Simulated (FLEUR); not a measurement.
# Energy mapping worked by hand: GdBi

Aim: get Heisenberg couplings of GdBi from the energies of collinear orders, with pencil and paper, and test them on an order left out of the fit.

Method: PBE with U = 6 eV on Gd f; all-electron FLAPW, Dirac cores, scalar-relativistic bands, in FLEUR MaX-R8.1.

**1. Starting point**

It takes space group Fm-3m (No. 225, cubic). The conventional cell has a = 6.388 Å, b = 6.388 Å, c = 6.388 Å, α = 90.00°, β = 90.00°, γ = 90.00°. Nearest to Gd lie 6 Bi at 3.19 Å. Bi has 6 Gd at 3.19 Å nearest. Farther neighbours are not listed.

The cell comes from a database of computed structures and need not be the stable phase.

**2. The parallel order**

All energies count from this run. The U counters the self-interaction that shrinks the moments of a localised shell.

The file n_mmp_mat seeds the f occupations with whole cubic orbitals by Hund's first rule, so that the U acts from the first pass. inpgen writes inp.xml from crystal.txt; cutoffs, mixing, functional, smearing and local orbitals are then set in the file. The k list default-1 (kpts.xml, not shown) is a Γ-centred 8×8×8 mesh; where the ranks do not divide the number of points, some are split in two of half the weight.

Contents of inp.xml:

```
<?xml version="1.0" encoding="UTF-8" standalone="no"?>
<fleurInput fleurInputVersion="0.39">
   <comment>
      GdBi
   </comment>
   <calculationSetup>
      <cutoffs Kmax="3.6" Gmax="10.8" GmaxXC="10.8" numbands="0"/>
      <scfLoop itmax="120" minDistance="0.0001" maxIterBroyd="15" imix="Anderson" alpha="0.05" precondParam="0.0" spinf="2.0" sdNocoIR="T"/>
      <coreElectrons ctail="T" frcor="F" kcrel="0" coretail_lmax="0"/>
      <xcFunctional name="pbe" relativisticCorrections="F"/>
      <magnetism jspins="2"/>
      <soc l_soc="F" theta="0.0" phi="0.0" spav="F"/>
      <expertModes spex="0" secvar="F"/>
      <geometryOptimization l_f="F" forcealpha="1.0" forcemix="BFGS" epsdisp="0.00001" epsforce="0.00001"/>
      <ldaU l_linMix="F" mixParam="0.05" spinf="1.0"/>
   </calculationSetup>
   <cell>
      <bzIntegration valenceElectrons="33.0" mode="hist" fermiSmearingEnergy="0.00183747">
         <kPointListSelection listName="default-1"/>
         <xi:include xmlns:xi="http://www.w3.org/2001/XInclude" href="kpts.xml"> </xi:include>
      </bzIntegration>
      <xi:include xmlns:xi="http://www.w3.org/2001/XInclude" href="sym.xml"> </xi:include>
      <bulkLattice scale="1.0">
         <bravaisMatrix>
            <row-1>    0.0000000000000000     6.0360663268281591     6.0360663268281591</row-1>
            <row-2>    6.0360663268281591     0.0000000000000000     6.0360663268281591</row-2>
            <row-3>    6.0360663268281591     6.0360663268281591     0.0000000000000000</row-3>
         </bravaisMatrix>
      </bulkLattice>
   </cell>
   <atomSpecies>
      <species name="Gadolinium7.001" element="Gd" atomicNumber="64">
         <mtSphere radius="2.8" gridPoints="925" logIncrement="0.014"/>
         <atomicCutoffs lmax="10" lnonsphr="8"/>
         <electronConfig flipSpins="F">
            <coreConfig>(1s1/2) (2s1/2) (2p1/2) (2p3/2) (3s1/2) (3p1/2) (3p3/2) (4s1/2) (3d3/2) (3d5/2) (4p1/2) (4p3/2) (4d3/2) (4d5/2)</coreConfig>
            <valenceConfig>(5s1/2) (5p1/2) (5p3/2) (6s1/2) (4f5/2) (4f7/2) (5d3/2) (5d5/2)</valenceConfig>
            <stateOccupation state="(4f5/2)" spinUp="2.5005" spinDown="0.4995"/>
            <stateOccupation state="(4f7/2)" spinUp="4.0" spinDown="0.0"/>
            <stateOccupation state="(5d3/2)" spinUp="0.4" spinDown="0.0"/>
            <stateOccupation state="(5d5/2)" spinUp="0.6" spinDown="0.0"/>
         </electronConfig>
         <energyParameters s="6" p="6" d="5" f="4"/>
         <ldaU l="3" U="6.0" J="0.0" l_amf="F"/>
         <lo type="SCLO" l="0" n="5" eDeriv="0"/>
         <lo type="SCLO" l="1" n="5" eDeriv="0"/>
      </species>
      <species name="Bismuth (Bi)" element="Bi" atomicNumber="83">
         <mtSphere radius="2.8" gridPoints="925" logIncrement="0.015"/>
         <atomicCutoffs lmax="10" lnonsphr="8"/>
         <electronConfig flipSpins="F">
            <coreConfig>(1s1/2) (2s1/2) (2p1/2) (2p3/2) (3s1/2) (3p1/2) (3p3/2) (4s1/2) (3d3/2) (3d5/2) (4p1/2) (4p3/2) (5s1/2) (4d3/2) (4d5/2) (5p1/2) (5p3/2) (4f5/2) (4f7/2)</coreConfig>
            <valenceConfig>(6s1/2) (5d3/2) (5d5/2) (6p1/2) (6p3/2)</valenceConfig>
            <stateOccupation state="(6p1/2)" spinUp="0.500000" spinDown="0.500000"/>
            <stateOccupation state="(6p3/2)" spinUp="1.000000" spinDown="1.000000"/>
         </electronConfig>
         <energyParameters s="6" p="6" d="6" f="5"/>
         <lo type="SCLO" l="2" n="5" eDeriv="0"/>
      </species>
   </atomSpecies>
   <atomGroups>
      <atomGroup species="Gadolinium7.001">
         <relPos label="                   1">.0000000000 .0000000000 .0000000000</relPos>
         <force calculate="T" relaxXYZ="TTT"/>
      </atomGroup>
      <atomGroup species="Bismuth (Bi)">
         <relPos label="                   2">1.000/2.000 1.000/2.000 1.000/2.000</relPos>
         <force calculate="T" relaxXYZ="TTT"/>
      </atomGroup>
   </atomGroups>
   <output dos="F" band="F" slice="F">
      <bandDOS minEnergy="-.5*Htr" maxEnergy="0.5*Htr" sigma="0.015" storeEVData="T"/>
      <plotting iplot="0" polar="F">
         <plot TwoD="T" vec1="  1.0  0.0  0.0" vec2="  0.0  1.0  0.0" vec3="  0.0  0.0  1.0" zero="  0.0  0.0  0.0" file="plot"/>
      </plotting>
      <moessbauerParams electricFieldGradient="F" isomerShift="F" coreHyperfine="F" valenceHyperfine="F"/>
   </output>
</fleurInput>
```

Contents of crystal.txt:

```
GdBi
&input film=F cartesian=F /
0.00000000000  3.19414874370  3.19414874370
3.19414874370  0.00000000000  3.19414874370
3.19414874370  3.19414874370  0.00000000000
1.8897261246
1.0 1.0 1.0

2
64 0.00000000000  0.00000000000  0.00000000000 : 7.001
83 0.50000000000  0.50000000000  0.50000000000

&kpt div1=8 div2=8 div3=8 gamma=T /
```

Run with:

```
$ OMP_NUM_THREADS=1 inpgen -f crystal.txt > inpgen.log  # inp.xml is then edited as shown
$ OMP_NUM_THREADS=1 mpirun -n 4 fleur_MPI > fleur.log
```

The program printed:

```text
Welcome to FLEUR        (www.flapw.de)
      MaX-Release 8.1          (www.max-centre.eu)

 ========== k-point set info ==========
 Selected k-point list: default-1
 k-point list type: mesh
 0 x 0 x 0
 Number of k points: 32

 [... set-up left out ...]
 Iteration:     1   Distance:      19.56157652 me/bohr^3
 Iteration:     2   Distance:      18.70783922 me/bohr^3
 Iteration:     3   Distance:       4.25855931 me/bohr^3
 Iteration:     4   Distance:       1.91951556 me/bohr^3
 Iteration:     5   Distance:       0.87551957 me/bohr^3
[...]
[... left out ...]
            <freeEnergy value="-32862.1799674922"/>
            <extrapolationTo0K value="-32862.1798978387"/>
         </totalEnergy>
         [... left out ...]
         <ldaUDensityMatrixConvergence>
            <distance spin="1" distance="0.000000"/>
            <distance spin="2" distance="0.000000"/>
         </ldaUDensityMatrixConvergence>
         <densityConvergence units="me/bohr^3">
            <chargeDensity spin="1" distance="0.0000313181"/>
            <chargeDensity spin="2" distance="0.0000426213"/>
            <overallChargeDensity distance="0.0000441399"/>
            <spinDensity distance="0.0000603860"/>
         </densityConvergence>
      </iteration>
```

Wall time 24 s (4 MPI ranks of Arm Neoverse V1, shared host); peak memory 0.24 GiB; 94 s of CPU time.

Spin moment in the muffin-tin sphere by atom:

| atom | spin moment in the muffin-tin sphere (μB) |
| --- | --- |
| Gd1 | 7.08 |
| Bi2 | -0.07 |

Numbers from this step:

```
free energy                                                       : -894225.4720 eV
program's band gap on this mesh (in a metal only a level spacing) : 0.01479 eV
magnetization                                                     : 7.030 μB
final state                                                       : ferromagnetic, with opposed induced moments
```

After 18 cycles the largest moment stands at 7.08 μB.

**3. The orders used for the fit**

The other orders were run with the same settings, on meshes that hold the same points. Free energies are divided by the number of Gd atoms; q is in fractions of the reciprocal vectors of the first run's cell.

| order | atoms | mesh | free energy (eV) | eV per Gd | largest moment (μB) |
| --- | --- | --- | --- | --- | --- |
| F + | 2 | 8×8×8 | -894225.4720 | -894225.4720 | 7.08 |
| AF q=(0,1/2,1/2) +- | 4 | 8×4×8 | -1788450.9593 | -894225.4796 | 7.11 |

**4. Counting neighbours**

With E = −Σ J e_i·e_j over ordered pairs of unit vectors, turning a neighbour from parallel to opposed costs 2J a Gd atom. So an order lies 2 Σ n J over the parallel one, n being the opposed neighbours in each shell.

| shell | distance (Å) | neighbours | opposed in AF q=(0,1/2,1/2) +- | opposed in AF q=(0,0,1/2) +- |
| --- | --- | --- | --- | --- |
| J1 | 4.52 | 12 | 8 | 6 |
| J2 | 6.39 | 6 | 0 | 6 |

Only J1 is kept.

**5. Solving**

```
2 × 8 × J1 = -7.7 meV    (AF q=(0,1/2,1/2) +-)
J1 = -0.48 meV
```

**6. The test**

The couplings now give the orders that were left out:

```
2 × 6 × (-0.48) = -5.8 meV    (AF q=(0,0,1/2) +-)
```

The runs themselves:

| order | atoms | mesh | free energy (eV) | eV per Gd | largest moment (μB) | over the parallel order (meV) | foretold (meV) |
| --- | --- | --- | --- | --- | --- | --- | --- |
| AF q=(0,0,1/2) +- | 4 | 8×8×4 | -1788450.9751 | -894225.4876 | 7.14 | -15.6 | -5.8 |

**7. One more shell**

One try is to add the next shell, though changing moments can also cause the miss. Both differences then fix both couplings, and no order is left for a test.

```
2 × 8 × J1 = -7.7 meV    (AF q=(0,1/2,1/2) +-)
2 × 6 × J1 + 2 × 6 × J2 = -15.6 meV    (AF q=(0,0,1/2) +-)
J1 = -0.48 meV
J2 = -0.82 meV
```

**8. What came out**

```
effective coupling of the reversed pairs, counted on J1 (Gd–Gd at 4.52 Å) : -0.48 meV
largest miss on the orders left out                                       : 9.8 meV
J1 with two shells                                                        : -0.48 meV
J2 with two shells                                                        : -0.82 meV
```

**Reading.** The model misses the order left out by 9.8 meV, 63 % of the largest distance from the parallel order, so it fails: these couplings alone don't describe the crystal. With the next shell added the couplings are J1 = -0.48 and J2 = -0.82 meV, untested. The largest moments of the orders differ by 0.86 % of the greatest. One difference fixes one number: it sums all reversed shells and need not be the coupling of the nearest one, even in sign. The f shell is half filled, so the spin-only picture is fair.

[Logs and program files are shortened in this print: banners, set-up blocks, solver, clock and traceback lines can be left out without a mark of their own.]

[Logs are printed without paths, hosts, clocks, repeated set-up lines and the standing remarks that a program may print on its own settings, such as how far it seeks lower states.]

[Hosts, paths, dates, database ids (printed as entryN), source tags and the programs' standing remarks are cut or masked in the printed files.]

[Where a cell is said to come from a database of computed structures, the database is the Materials Project.]
